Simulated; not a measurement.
# V_F (site 2) in YF3 (Pnma), charge −1, part 2 of 2

One charge state (−1) of a vacancy in YF3 (Pnma), run in a cell of 64 host atoms with 1 F taken out.

Plane-wave PAW DFT, PBEsol; relaxation and single points of a defect supercell at fixed charge in a uniform background.

So far: Set-up; Relaxing the atoms, PBEsol.

## (3) Single point on the relaxed structure

Level of this step: plane-wave PAW DFT, PBEsol; single point of a charged defect supercell on the structure relaxed with PBEsol.

The relaxed structure is kept and the sampling changed to a 2×2×2 shifted mesh. This run also reports how far each state near the gap is spread.

The sampling is now a 2×2×2 shifted mesh.

File qm1.point/input.yaml:

```yaml
crystal:
  checkpoint: "../qm1.relax.run"
  host: checkpoint
total_charge: -1
basis:
  ecutwfc: 420
  xc_grid: 2
hamiltonian:
  xc: pbesol
kpoints:
  mp_grid: { grid: [2, 2, 2], shift: [0.5, 0.5, 0.5] }
scf:
  occupations: { method: fermi_dirac, width: 0.01 }
  max_iter: 100
output:
  forces: true
  eigenvalues: true
  charged_corrections:
    epsilon: [2.82, 2.74, 2.68]
    static_epsilon: [10.04, 9.91, 15.72]
    defect_position: [0.614101, 0.449042, 0.689005]
  eigenstates: { localisation: true }
  populations: true
  band_densities: [{ bands: [v1, v1] }, { bands: [c1, c1] }]
  write_density: true
  write_potential: true
  volumetric_format: npy
  elf: true
checkpoint:
  read: "../qm1.relax.run"
  write: "../qm1.point.run"
  compress: false
  write_wavefunctions: false
  write_every: 100000
```

On the command line:

```sh
dft run input.yaml --threads 4 --pin off --max-ram 7536MiB --backend cpu --events-out ev --progress --plain --runs-dir out
```

Numbers of over 12 decimals in the logs are rounded to 6 here.

Log:

```text
[...]
crystal.checkpoint: the structure is that of <dir>, a `relax` run, at its step 7: its result, under pbesol at a charge of -1 e; 63 atoms read, 0 with a starting moment; crystal.structure_sha256 for this input is
[...]
Crystal: 63 atoms, lattice volume = 756.720 Å³
Basis set: ecut = 420 eV, 14795 PW (Γ), exchange–correlation on 128×128×120 points (8 copies of the dense FFT grid, shifted against one another)
Bands: 316, of which v1, the nominal top of the filled ones, is band 253 counted from 1 (252 counted from 0)
Symmetry: 1 space group operations
[...]
k-points: 4 of 8 (time reversal used)
[...]
Stability of the state it starts from, as read at its close in the unpolarized treatment: not read negative (Ritz values of 1 − χ₀K, real part plus size of imaginary part, from 1.1 to 1.8, by its mixing steps under no symmetry)
[...]
iter 1 solved again at ethr=4.55e-8 eV; its pass at ethr=3.10e-3 eV (dr2=2.30e-4 eV) is discarded
[...]
SCF iter   4: F=-98458.300213 eV  HF=-98458.300213 eV  |F-HF|=2.10e-8  |Δ(HF+E_count)|=   1.27e-7  Δρ=3.32e-6  dr2=7.98e-8  ethr=1.98e-11  ⟨swp⟩=6.0  Hψ=7606  notcnv=0
SCF 1 converged in 4 iterations: F = -98458.300213 eV  dr2 = 7.98e-8
[...]
SCF converged after 4 iterations
Free energy (F): -98458.300213 eV
[...]
Internal energy: -98458.300213 eV  (E = F + TS)
E sigma→0 (E₀):  -98458.300213 eV
Fermi energy:    12.377903 eV
[...]
--- Forces (eV/Å), atoms counted from 1 ---
  atom   1  Y     -0.00348674     0.00667396    -0.01154208
  atom   2  Y     -0.00647488    -0.00267962    -0.00739998
  [... 19 atoms left out ...]
  atom  22  F      0.00295852    -0.00052918     0.00080361
  [... 5 atoms left out ...]
  atom  28  F      0.00012946     0.00507024    -0.00146811
  [... 7 atoms left out ...]
  atom  36  Y      0.00207209     0.00811280    -0.00626087
  atom  37  Y      0.00277217    -0.01227193     0.01172647
  [... 2 atoms left out ...]
  atom  40  Y      0.01470327     0.01561185    -0.00297586
  [... 1 atom left out ...]
  atom  42  F     -0.00442088     0.00361565    -0.00113465
  [... 4 atoms left out ...]
  atom  47  F     -0.00230113    -0.00353552    -0.00154990
  [... 2 atoms left out ...]
  atom  50  F      0.00376948    -0.00293047     0.00526249
  atom  51  F     -0.00357864     0.00130651     0.00474159
  [... 7 atoms left out ...]
  atom  59  F      0.00942263     0.00766681     0.00134223
  [... 4 atoms left out ...]
  max |Σ_I F_I| component: 1.06e-4 eV/Å
[...]
F Makov-Payne    = n/a  (the rows are of the electrons' constant alone; dft place-levels tells what screens the charge)
[...]
--- Band table (eV) ---
[...]
[... further k-points left out ...]
--- Löwdin populations: 63 sites ---
  site symbol       q [e]
     0      Y      9.6502
     1      Y      9.6517
  [... 19 atoms left out ...]
    21      F      7.4382
  [... 5 atoms left out ...]
    27      F      7.4152
  [... 7 atoms left out ...]
    35      Y      9.9148
    36      Y      9.8896
  [... 2 atoms left out ...]
    39      Y      9.8818
  [... 1 atom left out ...]
    41      F      7.4081
  [... 4 atoms left out ...]
    46      F      7.4030
  [... 2 atoms left out ...]
    49      F      7.4296
    50      F      7.4404
  [... 7 atoms left out ...]
    58      F      7.4045
  [... 4 atoms left out ...]
  spilling = 0.002849 (of n_electrons = 506.000000)
--- Band densities, each state counted as filled ---
  window                                       electrons  max residual (eV)  cut levels
  bands: [v1, v1]                               2.000000             3.0e-9           0
  bands: [c1, c1]                               2.000000             8.2e-5           0
```

Elapsed: 64 s, on 4 threads of Arm Neoverse V2, shared host; peak memory 4.3 GiB; 4.2 min of CPU time.

Under PBEsol at a 2×2×2 shifted mesh the largest force component on this structure is 0.02 eV/Å.

From eigenstates.tsv, first k-point; energies on the run's zero. The participation number counts the atoms that a state is spread over, of 63; bands count from 0.

```tsv
spin	band	energy (eV)	occupation	participation	largest share on	share
both	247	5.324	2.00	24.9	F10	0.08
both	248	5.340	2.00	22.3	F62	0.11
both	249	5.359	2.00	24.5	F41	0.09
both	250	5.387	2.00	11.9	F49	0.24
both	251	5.466	2.00	4.1	F18	0.47
both	252	11.547	2.00	8.1	Y36	0.20
both	253	13.210	0.00	10.3	Y8	0.26
both	254	13.421	0.00	23.3	Y38	0.09
both	255	13.452	0.00	23.0	Y7	0.12
both	256	13.492	0.00	28.2	Y1	0.08
both	257	13.544	0.00	29.5	Y2	0.07
```

Under PBEsol at the first k-point of a 2×2×2 shifted mesh, the highest filled state is spread over 8 of 63 atoms, and the lowest empty one, 1.66 eV above it, is spread over 10 of 63 atoms.

Löwdin populations of the atoms near the centre, and their excess over far atoms of the same element, which can also hold differences between inequivalent host sites (the log counts sites from 0):

```tsv
atom	distance from the centre (Å)	electrons	excess
Y40	2.16	9.882	0.231
Y37	2.17	9.890	0.239
Y36	2.20	9.915	0.264
F47	2.51	7.403	-0.032
F28	2.57	7.415	-0.020
F22	2.57	7.438	0.003
F42	2.60	7.408	-0.027
F59	2.65	7.404	-0.031
```

Smooth density of the highest filled band in the ab plane at fractional z = 0.689, through the centre, with atoms of Y and F within 0.45 Å of it.

Values in Å⁻³, 13 rows by 16 columns, each cell a mean:
```
0.00 0.00 0.00 0.00 0.00 0.00 0.00 0.00 0.00 0.00 0.00 0.00 0.00 0.00 0.00 0.00
0.00 0.00 0.00 0.00 0.00 0.00 0.00 0.00 0.00 0.00 0.00 0.00 0.00 0.00 0.00 0.00
0.00 0.00 0.00 0.00 0.00 0.00 0.00 0.01 0.04 0.02 0.00 0.00 0.00 0.00 0.00 0.00
0.00 0.00 0.00 0.00 0.00 0.00 0.00 0.00 0.03 0.03 0.02 0.00 0.00 0.01 0.00 0.00
0.00 0.00 0.00 0.00 0.00 0.00 0.00 0.01 0.02 0.03 0.02 0.00 0.02 0.02 0.00 0.00
0.00 0.00 0.00 0.00 0.00 0.00 0.00 0.01 0.06 0.13 0.10 0.04 0.01 0.01 0.00 0.00
0.00 0.00 0.00 0.00 0.00 0.00 0.00 0.03 0.09 0.15 0.15 0.10 0.03 0.00 0.00 0.00
0.00 0.00 0.00 0.00 0.00 0.00 0.00 0.03 0.10 0.13 0.12 0.10 0.04 0.00 0.00 0.00
0.00 0.00 0.00 0.00 0.00 0.00 0.01 0.01 0.05 0.07 0.06 0.04 0.02 0.00 0.00 0.00
0.00 0.00 0.00 0.00 0.00 0.00 0.00 0.01 0.00 0.01 0.01 0.01 0.00 0.00 0.00 0.00
0.00 0.00 0.00 0.00 0.00 0.00 0.00 0.00 0.00 0.00 0.01 0.00 0.00 0.00 0.00 0.00
0.00 0.00 0.00 0.00 0.00 0.00 0.00 0.00 0.00 0.00 0.00 0.00 0.00 0.00 0.00 0.00
0.00 0.00 0.00 0.00 0.00 0.00 0.00 0.00 0.00 0.00 0.00 0.00 0.00 0.00 0.00 0.00
```
Columns run along a (9.3 Å), rows up along b (9.3 Å). Atoms in or near the plane, at fractional coordinates: Y at (0.06, 0.19), Y at (0.56, 0.68), F at (0.30, 0.14), F at (0.80, 0.64), F at (0.11, 0.64), F at (0.62, 0.13), F at (0.11, 0.95).

Smooth density of the lowest empty band in the ab plane at fractional z = 0.689, through the centre, with atoms of Y and F within 0.45 Å of it.

Ten steps, logarithmic in the rise over the least value, from '_' (0.000 Å⁻³) to '@' (0.081 Å⁻³), each cell a mean:
```
____..--..____________________________..........____
____..::..______________________________..::--::..__
______________....______________________..::----::__
..____________________::::..______________..::::::::
::__________________::==++==::....________..::==++++
::__________________--++##%%##--..______..::==++**++
..________________..--**%%@@%%++......____::--++++==
____....____________..==**####**====::..----::----::
____..::______________..==##@@%%====::--####--......
______..____________..--**%%@@##----::::****--______
____________________::==**####**--::::::::::..______
________............--++**##**++--..::======--..____
________..........::--++**##**++--....==++++--..____
________....____....--**######**==::..::====::______
__________________..--**%%%%##**==--....::::__..____
________________..--====%%%%##**==--......____..____
....::::..______::++****==****++==::..____________..
----====::..____::==**##++::----::....__________..::
----==--..________--++++==::__..__________________::
==--====::____......::--::..__....________________::
--::++++--....::--..__....____..::::______________::
....--==--........______________..________________..
______......__________________________....__________
______..______________________________......________
```
Columns run along a (9.3 Å), rows up along b (9.3 Å). Atoms in or near the plane, at fractional coordinates: Y at (0.06, 0.19), Y at (0.56, 0.68), F at (0.30, 0.14), F at (0.80, 0.64), F at (0.11, 0.64), F at (0.62, 0.13), F at (0.11, 0.95).

ELF in the ab plane at fractional z = 0.689, through the centre, with atoms of Y and F within 0.45 Å of it. It is the smooth field of the valence electrons, not physical close to the nuclei.

Ten even steps from '_' (0.01) to '@' (0.98), each cell a mean:
```
--####**##++..______________________________________
--####**%%**..____..::..____..______..______________
..==##%%##==____..--==::____....__..::..______..::::
::..--==--..____..--==::__________..::..____..==****
==________________......__..::..____..______..++####
::__..::..______________::**####==______......--++++
..==**##**::____......__++%%%%%%%%--..==****==......
--######%%++____......__++%%####%%==::########==____
==####**%%**..__________--%%%%%%##::::##**++##**..__
--##%%####++..____....____--****==....**####%%++..__
__--****++--______::::..__..--====::..::++**++--____
____......________......__::**%%%%##==..__..________
__________________________==%%@@@@@@**..____________
__..______..____________..::**@@@@@@**..____......__
__::..__..::::______::--==----##@@%%++..____::--::__
________..::::____..++####++::::++++--____..--==--__
..::::..__..______..++%%%%**..__....________......__
**%%##++..____....__::****--__......______________::
%%##%%%%==..==****==........--****++::____......__++
%%####%%==::########==____::##%%####++..__......__++
##%%%%##::--##**++##**..__==####**##**..__________::
::====::__::######%%**..__--##%%##%%**..______..____
__..::::..__--****++--____..==**##**--______::::..__
::**####**::____..____________......________......__
```
Columns run along a (9.3 Å), rows up along b (9.3 Å). Atoms in or near the plane, at fractional coordinates: Y at (0.06, 0.19), Y at (0.56, 0.68), F at (0.30, 0.14), F at (0.80, 0.64), F at (0.11, 0.64), F at (0.62, 0.13), F at (0.11, 0.95).

From the caveats of place-levels on the PBEsol run of this state at a 2×2×2 shifted mesh, each cut to its opening words:

- charge −1: its displacements don't fall off away from the defect: farther atoms stand 0.028 Å off the host's places

## (4) Outcome

| Item | Value |
| --- | --- |
| charge | −1 |
| total moment | none, the run has no spin polarisation |
| energy gained in the first finished relaxation of this state as set up | 1.01 eV, from the randomly displaced start |
| largest displacement from the ideal sites | 0.14 Å |
| atoms nearest to the centre | Y 2.16, Y 2.17, Y 2.20, F 2.51, F 2.57, F 2.57, F 2.60 Å |
| correction by place-levels, image charge and alignment (PBEsol) | 0.27 eV |
| highest filled state at the first k-point | spread over 8 of 63 atoms |
| lowest empty state at the first k-point | 1.66 eV above it, spread over 10 of 63 atoms |

At charge −1 the cell relaxes by 1.01 eV from its start (a figure that depends in part on that start) in its first finished relaxation; after the last one (PBEsol) atoms stand up to 0.14 Å from the ideal sites; at the first k-point the highest filled state is spread over 8 of 63 atoms and the lowest empty one lies 1.66 eV above it. place-levels (PBEsol) holds charge −1 at 0 μB, and puts (0/−1) at 6.56 eV above the valence top, with a gap of 7.89 eV. The energy fell by 1.013 eV from the randomly displaced start; against the sites as typed, Y37 ends farthest off, by 0.14 Å, once the mean shift is taken out. Against a neutral run at the same places, place-levels reads the difference in charge as narrow (1.07 Å where it is widest against the cell, wide from 1.61 Å); the carrier so read can be that of either run. Limits: the images are only 8.7 Å apart; PBEsol makes the gap too small and tends to spread out bound carriers.

[Logs are printed without paths, hosts, clocks, repeated set-up lines and the standing remarks that a program may print on its own settings, such as how far it seeks lower states.]

[Hosts, paths, dates, database ids (printed as entryN), source tags and the programs' standing remarks are cut or masked in the printed files.]

[A defect's name tells the site on which it was built; relaxed atoms can leave that site.]

[For some hosts the program warned that the k-mesh of the response run may be too coarse for force constants and the static dielectric constant; such warnings are not shown here.]
